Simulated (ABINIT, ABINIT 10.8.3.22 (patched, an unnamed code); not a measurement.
# LiHF2 (C2/m): G0W0 on several meshes in ABINIT

How does the mesh move the gap of LiHF2 (C2/m)?

Calculated with ABINIT 10.8.3.22 (patched build); PBEsol and many-body steps on it, plane waves.

Report form: the programs' logs are mostly left out.

## Step 1: Starting point

Symmetry: C2/m, No. 12, monoclinic system. The conventional cell has a = 5.095 Å, b = 3.070 Å, c = 4.903 Å, α = 90.00°, β = 121.02°, γ = 90.00°. Li has 6 F at 2.00 to 2.04 Å nearest. H has 2 F at 1.14 Å nearest. Nearest to F lie 1 H at 1.14 Å and 3 Li at 2.00 to 2.04 Å. Farther neighbours and most contacts between anions are not listed.

The cell and positions are those that the Materials Project relaxed with its own functionals (PBE, PBE+U or r2SCAN), kept fixed.

## Step 2: Empty states on the mesh, 4×4×2 mesh, 68 bands

This step: ABINIT 10.8.3.22 (patched build); DFT, PBEsol, plane waves, norm-conserving pseudopotentials.

The sums over transitions need many empty states on a uniform mesh; this step solves for them.

Input file run.abi:

```
acell 3*1.0 Angstrom
rprim 
  2.547496000000 -1.534899000000 0.000000000000
  2.547496000000 1.534899000000 0.000000000000
  -2.526944000000 -0.000000000000 4.201520000000
ntypat 3
znucl 3 1 9
natom 4
typat 1 2 3 3
xred 
  0.000000000000 0.000000000000 0.000000000000
  0.000000000000 0.000000000000 0.500000000000
  0.209803000000 0.209803000000 0.750702000000
  0.790197000000 0.790197000000 0.249298000000
pp_dirpath "pseudos"
pseudos "Li.upf, H.upf, F.upf"
ecut 36
ngkpt 4 4 2
nshiftk 1
shiftk 0 0 0
kptopt 1
chksymbreak 0
iscf -2
irdden 1
istwfk *1
nband 68
nbdbuf 6
tolwfr 1e-09
nstep 60
prtvol 0
indata_prefix "in"
outdata_prefix "out"
tmpdata_prefix "tmp"
```

Started as:

```console
> abinit run.abi > log
```

Wall time 31 s (1 MPI rank of Arm Neoverse V2, shared host); peak memory 0.09 GiB.

Numbers from this step:

```yaml
gap: 8.408 eV
k_of_the_valence_top: 0, 0, 0.5
k_of_the_conduction_bottom: 0, 0, 0
least_direct_gap: 8.531 eV
k_points_computed: 14
lowest_point_of_the_top_converged_band_above_the_valence_top: 75.8272 eV
```

On this mesh the gap is 8.408 eV.

The density comes from a self-consistent run that is not shown.

## Step 3: Screening, 4×4×2 mesh, 30 bands, screening to 114.3 eV

The RPA dielectric matrix is built and inverted for each q.

This step: RPA screening on PBEsol, plane waves, norm-conserving pseudopotentials.

Edit run.abi of step 2 so:

```diff
@@ -22,10 +22,11 @@
 chksymbreak 0
-iscf -2
-irdden 1
 istwfk *1
-nband 68
-nbdbuf 6
-tolwfr 1e-09
-nstep 60
-prtvol 0
+occopt 1
+irdwfk 1
+optdriver 3
+nband 30
+ecuteps 4.2
+inclvkb 2
+awtr 1
+symchi 1
 indata_prefix "in"
```

Started as:

```console
> abinit run.abi > log
```

Run time: 11 s. Hardware: 1 MPI rank; peak memory 0.18 GiB.

Numbers from this step:

| Property | Result |
| --- | --- |
| ε∞ with local fields, on this mesh, along the program's q direction | 2.053 |
| the same without local fields | 2.144 |
| plasma frequency | 27.48 eV |
| plane waves in the screening matrix | 89 |

Local fields lower ε∞ by 4 %. On a Γ-centred mesh this coarse the value itself is usually too large, while a short band sum pulls it down.

## Step 4: 4×4×2

The self-energy is evaluated for the states that the input lists, and the levels follow from it, in one-shot runs by the linearised quasiparticle equation.

This step: G0W0 on PBEsol, plane waves, norm-conserving pseudopotentials.

Edit run.abi of step 3 so:

```diff
@@ -25,8 +25,17 @@
 irdwfk 1
-optdriver 3
+optdriver 4
 nband 30
+gwcalctyp 0
+ecutsigx 36
+symsigma 1
+nkptgw 2
+kptgw 
+  0.0000000000 0.0000000000 0.5000000000
+  0.0000000000 0.0000000000 0.0000000000
+bdgw 
+  8 11
+  8 11
 ecuteps 4.2
-inclvkb 2
-awtr 1
-symchi 1
+irdscr 1
+ppmodel 1
 indata_prefix "in"
```

Started as:

```console
> abinit run.abi > log
```

Wall time 3.2 s (1 MPI rank); peak memory 0.18 GiB.

Numbers from this step:

- G0W0 gap on the points computed: 12.64 eV
- starting gap on the mesh: 8.408 eV
- k of the valence top: 0, 0, 0
- k of the conduction bottom: 0, 0, 0
- Z at the valence top: 0.836
- Z at the conduction bottom: 0.899
- least direct G0W0 gap on the computed points: 12.64 eV

The gap on the mesh goes from 8.41 eV to 12.64 eV, a correction of +4.23 eV.

## Step 5: Empty states on the mesh, 6×6×4 mesh, 34 bands

This step: DFT, PBEsol, plane waves, norm-conserving pseudopotentials.

Edit run.abi of step 4 so:

```diff
@@ -17,3 +17,3 @@
 ecut 36
-ngkpt 4 4 2
+ngkpt 6 6 4
 nshiftk 1
@@ -22,20 +22,10 @@
 chksymbreak 0
+iscf -2
+irdden 1
 istwfk *1
-occopt 1
-irdwfk 1
-optdriver 4
-nband 30
-gwcalctyp 0
-ecutsigx 36
-symsigma 1
-nkptgw 2
-kptgw 
-  0.0000000000 0.0000000000 0.5000000000
-  0.0000000000 0.0000000000 0.0000000000
-bdgw 
-  8 11
-  8 11
-ecuteps 4.2
-irdscr 1
-ppmodel 1
+nband 34
+nbdbuf 4
+tolwfr 1e-09
+nstep 60
+prtvol 0
 indata_prefix "in"
```

Started as:

```console
> abinit run.abi > log
```

Wall time 38 s (1 MPI rank); peak memory 0.11 GiB.

This step gave:

```
gap                                                           : 8.408 eV
k of the valence top                                          : 0, 0, 0.5
k of the conduction bottom                                    : 0, 0, 0
least direct gap                                              : 8.531 eV
k points computed                                             : 47
lowest point of the top converged band, above the valence top : 41.45 eV
```

On this mesh the gap is 8.408 eV.

## Step 6: Screening, 6×6×4 mesh, 30 bands, screening to 114.3 eV

This step: RPA screening on PBEsol, plane waves, norm-conserving pseudopotentials.

Edit run.abi of step 5 so:

```diff
@@ -22,10 +22,11 @@
 chksymbreak 0
-iscf -2
-irdden 1
 istwfk *1
-nband 34
-nbdbuf 4
-tolwfr 1e-09
-nstep 60
-prtvol 0
+occopt 1
+irdwfk 1
+optdriver 3
+nband 30
+ecuteps 4.2
+inclvkb 2
+awtr 1
+symchi 1
 indata_prefix "in"
```

Started as:

```console
> abinit run.abi > log
```

Elapsed: 2.2 min, on 1 MPI rank; peak memory 0.46 GiB.

This step gave:

| Item | Value |
| --- | --- |
| ε∞ with local fields, on this mesh, along the program's q direction | 2.051 |
| the same without local fields | 2.142 |
| plasma frequency | 27.48 eV |
| plane waves in the screening matrix | 89 |

## Step 7: 6×6×4

This step: G0W0 on PBEsol, plane waves, norm-conserving pseudopotentials.

Edit run.abi of step 6 so:

```diff
@@ -25,8 +25,17 @@
 irdwfk 1
-optdriver 3
+optdriver 4
 nband 30
+gwcalctyp 0
+ecutsigx 36
+symsigma 1
+nkptgw 2
+kptgw 
+  0.0000000000 0.0000000000 0.5000000000
+  0.0000000000 0.0000000000 0.0000000000
+bdgw 
+  8 11
+  8 11
 ecuteps 4.2
-inclvkb 2
-awtr 1
-symchi 1
+irdscr 1
+ppmodel 1
 indata_prefix "in"
```

Started as:

```console
> abinit run.abi > log
```

Run time: 7.6 s. Hardware: 1 MPI rank; peak memory 0.48 GiB.

This step gave:

```
G0W0 gap on the points computed              : 12.75 eV
starting gap on the mesh                     : 8.408 eV
k of the valence top                         : 0, 0, 0
k of the conduction bottom                   : 0, 0, 0
Z at the valence top                         : 0.836
Z at the conduction bottom                   : 0.899
least direct G0W0 gap on the computed points : 12.75 eV
```

Against G0W0 in ABINIT (4×4×2 mesh, 30 bands, screening to 114.3 eV, Godby-Needs plasmon pole), the gap moves by +0.111 eV.

## Step 8: Side by side

Times are wall times on 1 MPI rank of Arm Neoverse V2, shared host, good to a factor of about two. A run's time includes the screening step that it read.

| run | mesh | bands | screening cutoff (eV) | DFT gap (eV) | gap on the mesh (eV) | direct (eV) | ε∞ used | time |
| --- | --- | --- | --- | --- | --- | --- | --- | --- |
| 4×4×2 | 4×4×2 | 30 | 114.3 | 8.408 | 12.635 | 12.635 | 2.05 | 14 s |
| 6×6×4 | 6×6×4 | 30 | 114.3 | 8.408 | 12.746 | 12.746 | 2.05 | 2.3 min |

## Step 9: What came out

```
4×4×2        : 12.635 eV
6×6×4        : 12.746 eV
known limits : not at the basis limit; coarse k mesh
```

**Reading.** 6×6×4: +0.111 eV against 4×4×2. Bands and cutoff are finite, so the gap is not at the basis limit. The miss can reach some tenths of an eV and take either sign; the mesh is an error of its own. In the G0W0 runs levels were corrected at 2 k points alone, so a gap called «on the mesh» is the least over those, and an edge elsewhere would be missed. The 4×4×2 mesh is coarse for this cell, which bears on the long-range parts of exchange and screening.

[Paths, hosts, dates, memory and timing lines, banners, echoed tables and standing remarks are left out of the program output.]

[Logs are printed without paths, hosts, clocks, repeated set-up lines and the standing remarks that a program may print on its own settings, such as how far it seeks lower states.]

[Runs of the session that timed out or met a known fault of the program may be left out.]

[Hosts, paths, dates, database ids (printed as entryN), source tags and the programs' standing remarks are cut or masked in the printed files.]

[G0W0 gaps are taken among the corrected bands and points alone; a level outside them can change the order at an edge.]

[Where the unnamed code stands beside ABINIT at settings called matched, ABINIT's density can come from a denser mesh and the files from another edition; pairs whose starting gaps differed by over 0.03 eV were left out, so agreement reads better than it is.]
